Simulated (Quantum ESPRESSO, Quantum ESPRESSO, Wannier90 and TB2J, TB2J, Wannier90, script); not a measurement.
## Fe3Ge: a test of exchange couplings that could not be completed

Aim: exchange couplings of Fe3Ge from a Wannier model, and a test of them on the energies of other orders.

Calculated with Quantum ESPRESSO, Wannier90 and TB2J; PBE, plane waves, collinear spins.

Most raw output is cut from this account.

**1. The structure**

It takes space group Pm-3m (No. 221, cubic). The conventional cell has a = 3.661 Å, b = 3.661 Å, c = 3.661 Å, α = 90.00°, β = 90.00°, γ = 90.00°. Nearest to Fe lie 4 Ge at 2.59 Å and 8 Fe at 2.59 Å. Ge has 12 Fe at 2.59 Å nearest. Farther neighbours are not listed.

The cell is taken from the Materials Project. The cell comes from a database of computed structures and need not be a phase that has been made.

**2. The magnetic state**

Isotropic couplings come from the two spin channels of a collinear state, so this run has no spin–orbit coupling. It also sets the energy scale for the windows.

Starting order: parallel moments.

scf.in

```
&control
  calculation = 'scf', prefix = 'w', outdir = './tmp', pseudo_dir = './pseudo'
/
&system
  ibrav = 0, nat = 4, ntyp = 2
  ecutwfc = 68
  occupations = 'smearing', smearing = 'fd', degauss = 0.003675
  nbnd = 51
  nspin = 2
  starting_magnetization(1) = 0.262
/
&electrons
  conv_thr = 1e-09, mixing_beta = 0.4, mixing_mode = 'plain', electron_maxstep = 100
/
CELL_PARAMETERS angstrom
 3.66050052 0.00000000 0.00000000
 0.00000000 3.66050052 0.00000000
 0.00000000 0.00000000 3.66050052
ATOMIC_SPECIES
 Fe 1.0 Fe.upf
 Ge 1.0 Ge.upf
ATOMIC_POSITIONS crystal
 Fe 0.00000000 0.50000000 0.50000000
 Fe 0.50000000 0.50000000 0.00000000
 Fe 0.50000000 0.00000000 0.50000000
 Ge 0.00000000 0.00000000 0.00000000
K_POINTS automatic
 5 5 5 0 0 0
```

Command:

```bash
$ OMP_NUM_THREADS=1 mpirun -n 4 pw.x -nk 4 -in scf.in > scf.out
```

It took 14 s on 4 MPI ranks of Arm Neoverse V2, shared host; 56 s of CPU time.

Numbers from this step:

| Quantity | Value |
| --- | --- |
| Fermi energy | 18.37 eV |
| magnetization | 6.83 μB |
| absolute magnetization | 7.47 μB |

Spin moment in the sphere by atom:

| atom | spin moment in the sphere (μB) |
| --- | --- |
| Fe1 | 2.37 |
| Fe2 | 2.37 |
| Fe3 | 2.37 |
| Ge4 | -0.13 |

The run ends ferromagnetic, in the typed pattern.

**3. Non-self-consistent run**

This interface needs every point of a uniform mesh, without symmetry, and many empty states for the outer window.

nscf.in

```
&control
  calculation = 'nscf', prefix = 'w', outdir = './tmp', pseudo_dir = './pseudo', verbosity = 'low'
/
&system
  ibrav = 0, nat = 4, ntyp = 2
  ecutwfc = 68
  occupations = 'smearing', smearing = 'fd', degauss = 0.003675
  nbnd = 81
  nspin = 2
  starting_magnetization(1) = 0.262
  nosym = .true., noinv = .true.
/
&electrons
  conv_thr = 1e-09, mixing_beta = 0.4, mixing_mode = 'plain', electron_maxstep = 100, diago_full_acc = .true.
/
CELL_PARAMETERS angstrom
 3.66050052 0.00000000 0.00000000
 0.00000000 3.66050052 0.00000000
 0.00000000 0.00000000 3.66050052
ATOMIC_SPECIES
 Fe 1.0 Fe.upf
 Ge 1.0 Ge.upf
ATOMIC_POSITIONS crystal
 Fe 0.00000000 0.50000000 0.50000000
 Fe 0.50000000 0.50000000 0.00000000
 Fe 0.50000000 0.00000000 0.50000000
 Ge 0.00000000 0.00000000 0.00000000
K_POINTS crystal
27
 0.0000000000 0.0000000000 0.0000000000 0.03703704
 0.0000000000 0.0000000000 0.3333333333 0.03703704
 0.0000000000 0.0000000000 0.6666666667 0.03703704
 ... (the rest of the uniform mesh)
```

Command:

```bash
$ OMP_NUM_THREADS=1 mpirun -n 4 pw.x -nk 4 -in nscf.in > nscf.out
```

Run time: 40 s. Hardware: 4 MPI ranks; 2.6 min of CPU time.

**4. The interface to Wannier90, spin up**

Overlaps and projections are written for Wannier90; the same call with spin_component = 'down' serves the other channel.

pw2wan.in

```
&inputpp
  outdir = './tmp', prefix = 'w', seedname = 'w_up'
  write_mmn = .true., write_amn = .true., spin_component = 'up'
/
```

Command:

```bash
$ OMP_NUM_THREADS=1 mpirun -n 4 pw2wannier90.x -in pw2wan.in > pw2wannier90_up.out
```

Wall time 8.6 s (4 MPI ranks); 34 s of CPU time.

**5. A changed input**

This run tests a mistake that is easy to make.

w_up.win

```
num_wann = 31
num_bands = 64
exclude_bands = 1-17
dis_win_max = 63.15
dis_froz_max = 20.37
dis_num_iter = 200
dis_conv_tol = 1e-7
dis_mix_ratio = 0.8
num_iter = 0
conv_tol = 1e-6
conv_window = 4
num_print_cycles = 50
guiding_centres = true
write_hr = true
write_xyz = true
spinor = true
begin projections
f=0.000000,0.500000,0.500000:s;p;d
f=0.500000,0.500000,0.000000:s;p;d
f=0.500000,0.000000,0.500000:s;p;d
f=0.000000,0.000000,0.000000:s;p
end projections
begin unit_cell_cart
ang
 3.66050052 0.00000000 0.00000000
 0.00000000 3.66050052 0.00000000
 0.00000000 0.00000000 3.66050052
end unit_cell_cart
begin atoms_frac
Fe 0.00000000 0.50000000 0.50000000
Fe 0.50000000 0.50000000 0.00000000
Fe 0.50000000 0.00000000 0.50000000
Ge 0.00000000 0.00000000 0.00000000
end atoms_frac
mp_grid = 3 3 3
begin kpoints
 0.0000000000 0.0000000000 0.0000000000
 0.0000000000 0.0000000000 0.3333333333
 0.0000000000 0.0000000000 0.6666666667
 ... (the rest of the uniform mesh)
end kpoints
```

Command:

```bash
$ OMP_NUM_THREADS=1 wannier90.x w_up > wannier90_bad.out
```

The run ended with an error.

The program's message: “Unrecognised keyword(s) in input file, see also output file”

A key was misspelt on purpose.

Wannier90 stops at any keyword that it doesn't know. The line has to be spelt as in its list of keywords or removed.

**6. Wannier90, spin up**

The subspace is chosen for smoothness across the zone with the frozen states kept; with no localisation steps the functions are the projections of the trial orbitals on that subspace.

w_up.win: that of step 5 with these lines changed.

```diff
@@ -15,3 +15,2 @@
 write_xyz = true
-spinor = true
 begin projections
```

Command:

```bash
$ OMP_NUM_THREADS=1 mpirun -n 4 wannier90.x w_up > wannier90_up.out
```

Numbers from this step:

- gauge-invariant spread: 18.01 Å²
- diagonal spread: 0 Å²
- off-diagonal spread: 13.77 Å²
- total spread: 31.78 Å²

Interpolated by postw90 (geninterp) along a path through the zone, the model misses the run's bands near the Fermi energy by 58 meV r.m.s. (477 meV at most).

**7. Wannier90, spin down**

w_dn.win is the same file as w_up.win; the overlaps are those of the other spin channel.

Command:

```bash
$ OMP_NUM_THREADS=1 mpirun -n 4 wannier90.x w_dn > wannier90_dn.out
```

This step gave:

| Quantity | Value |
| --- | --- |
| gauge-invariant spread | 18.38 Å² |
| diagonal spread | 0 Å² |
| off-diagonal spread | 14.30 Å² |
| total spread | 32.68 Å² |

Interpolated by postw90 (geninterp) along a path through the zone, the model misses the run's bands near the Fermi energy by 44 meV r.m.s. (571 meV at most).

**8. Couplings by TB2J**

Command:

```bash
$ OMP_NUM_THREADS=1 wann2J.py --posfile POSCAR --efermi 18.3695 --kmesh 7 7 7 --elements Fe --prefix_up w_up --prefix_down w_dn --emin -13.4 --nz 60 --rcut 8 --np 1 --output_path TB2J_results > tb2j.out
```

The first shells as TB2J gives them (meV; mean, least and largest), not tested:

| pair | distance (Å) | pairs | mean | least | largest |
| --- | --- | --- | --- | --- | --- |
| Fe-Fe | 2.588 | 24 | 19.7 | 19.6 | 19.9 |
| Fe-Fe | 3.661 | 18 | -0.228 | -1.25 | 1.83 |
| Fe-Fe | 4.483 | 48 | -0.103 | -0.139 | -0.0785 |
| Fe-Fe | 5.177 | 36 | -1.07 | -2.60 | 1.98 |
| Fe-Fe | 5.788 | 48 | 0.512 | 0.445 | 0.580 |

**9. Order ferro +++**

order.in

```
&control
  calculation = 'scf', prefix = 'w', outdir = './tmp', pseudo_dir = './pseudo'
/
&system
  ibrav = 0, nat = 4, ntyp = 2
  ecutwfc = 68
  occupations = 'smearing', smearing = 'fd', degauss = 0.003675
  nspin = 2
  starting_magnetization(1) = 0.262
/
&electrons
  conv_thr = 1e-07, mixing_beta = 0.25, mixing_mode = 'local-TF', electron_maxstep = 100
/
CELL_PARAMETERS angstrom
 3.66050052 0.00000000 0.00000000
 0.00000000 3.66050052 0.00000000
 0.00000000 0.00000000 3.66050052
ATOMIC_SPECIES
 Fe 1.0 Fe.upf
 Ge 1.0 Ge.upf
ATOMIC_POSITIONS crystal
 Fe 0.00000000 0.50000000 0.50000000
 Fe 0.50000000 0.50000000 0.00000000
 Fe 0.50000000 0.00000000 0.50000000
 Ge 0.00000000 0.00000000 0.00000000
K_POINTS automatic
 8 8 8 0 0 0
```

Command:

```bash
$ OMP_NUM_THREADS=1 mpirun -n 4 pw.x -nk 4 -in order.in > order.out
```

Elapsed: 33 s, on 4 MPI ranks.

The run ends ferromagnetic, with a largest moment of 2.34 μB and 0.008 eV an atom from the first run.

**10. Order antiferro q=(0,0,1/2) +−+−+−**

order.in

```
&control
  calculation = 'scf', prefix = 'w', outdir = './tmp', pseudo_dir = './pseudo'
/
&system
  ibrav = 0, nat = 8, ntyp = 3
  ecutwfc = 68
  occupations = 'smearing', smearing = 'fd', degauss = 0.003675
  nspin = 2
  starting_magnetization(1) = 0.262
  starting_magnetization(2) = -0.262
/
&electrons
  conv_thr = 1e-07, mixing_beta = 0.25, mixing_mode = 'local-TF', electron_maxstep = 100
/
CELL_PARAMETERS angstrom
 3.66050052 0.00000000 0.00000000
 0.00000000 3.66050052 0.00000000
 0.00000000 0.00000000 7.32100104
ATOMIC_SPECIES
 Fe1 1.0 Fe.upf
 Fe2 1.0 Fe.upf
 Ge 1.0 Ge.upf
ATOMIC_POSITIONS crystal
 Fe1 0.00000000 0.50000000 0.25000000
 Fe2 0.00000000 0.50000000 0.75000000
 Fe1 0.50000000 0.50000000 0.00000000
 Fe2 0.50000000 0.50000000 0.50000000
 Fe1 0.50000000 0.00000000 0.25000000
 Fe2 0.50000000 0.00000000 0.75000000
 Ge 0.00000000 0.00000000 0.00000000
 Ge 0.00000000 0.00000000 0.50000000
K_POINTS automatic
 8 8 4 0 0 0
```

It took 4.2 min on 4 MPI ranks.

The run ends antiferromagnetic, with a largest moment of 2.39 μB and 0.094 eV an atom from the first run.

**11. Order antiferro q=(1/2,1/2,1/2) +−+−+−**

This run holds the same structure in another cell (a 3.661 → 7.321 Å, b 3.661 → 5.177 Å, c 7.321 → 5.177 Å, α 90.0 → 60.0°, β 90.0 → 45.0°, γ 90.0 → 45.0°).

order.in

```
&control
  calculation = 'scf', prefix = 'w', outdir = './tmp', pseudo_dir = './pseudo'
/
&system
  ibrav = 0, nat = 8, ntyp = 3
  ecutwfc = 68
  occupations = 'smearing', smearing = 'fd', degauss = 0.003675
  nspin = 2
  starting_magnetization(1) = 0.262
  starting_magnetization(2) = -0.262
/
&electrons
  conv_thr = 1e-07, mixing_beta = 0.25, mixing_mode = 'local-TF', electron_maxstep = 100
/
CELL_PARAMETERS angstrom
 7.32100104 0.00000000 0.00000000
 3.66050052 3.66050052 0.00000000
 3.66050052 0.00000000 3.66050052
ATOMIC_SPECIES
 Fe1 1.0 Fe.upf
 Fe2 1.0 Fe.upf
 Ge 1.0 Ge.upf
ATOMIC_POSITIONS crystal
 Fe1 0.50000000 0.50000000 0.50000000
 Fe2 0.00000000 0.50000000 0.50000000
 Fe1 0.00000000 0.50000000 0.00000000
 Fe2 0.50000000 0.50000000 0.00000000
 Fe1 0.00000000 0.00000000 0.50000000
 Fe2 0.50000000 0.00000000 0.50000000
 Ge 0.00000000 0.00000000 0.00000000
 Ge 0.50000000 0.00000000 0.00000000
K_POINTS automatic
 8 8 8 0 0 0
```

It took 9.2 min on 4 MPI ranks.

The run ends antiferromagnetic, with a largest moment of 2.20 μB and 0.128 eV an atom from the first run.

**12. Summary of results**

* test of the couplings: not completed

What this shows: The Wannier model misses the run's bands near the Fermi energy by more than the limits of 50 meV r.m.s. or 400 meV, so its couplings aren't tested.

[Logs and program files are shortened in this print: banners, set-up blocks, solver, clock and traceback lines can be left out without a mark of their own.]

[Logs are printed without paths, hosts, clocks, repeated set-up lines and the standing remarks that a program may print on its own settings, such as how far it seeks lower states.]

[Hosts, paths, dates, database ids (printed as entryN), source tags and the programs' standing remarks are cut or masked in the printed files.]

[Where a cell is said to come from a database of computed structures, the database is the Materials Project.]

[Lattice constants of own cells that a recipe calls measured were typed without a cited source.]

[This study's Quantum ESPRESSO runs used version 7.5.]
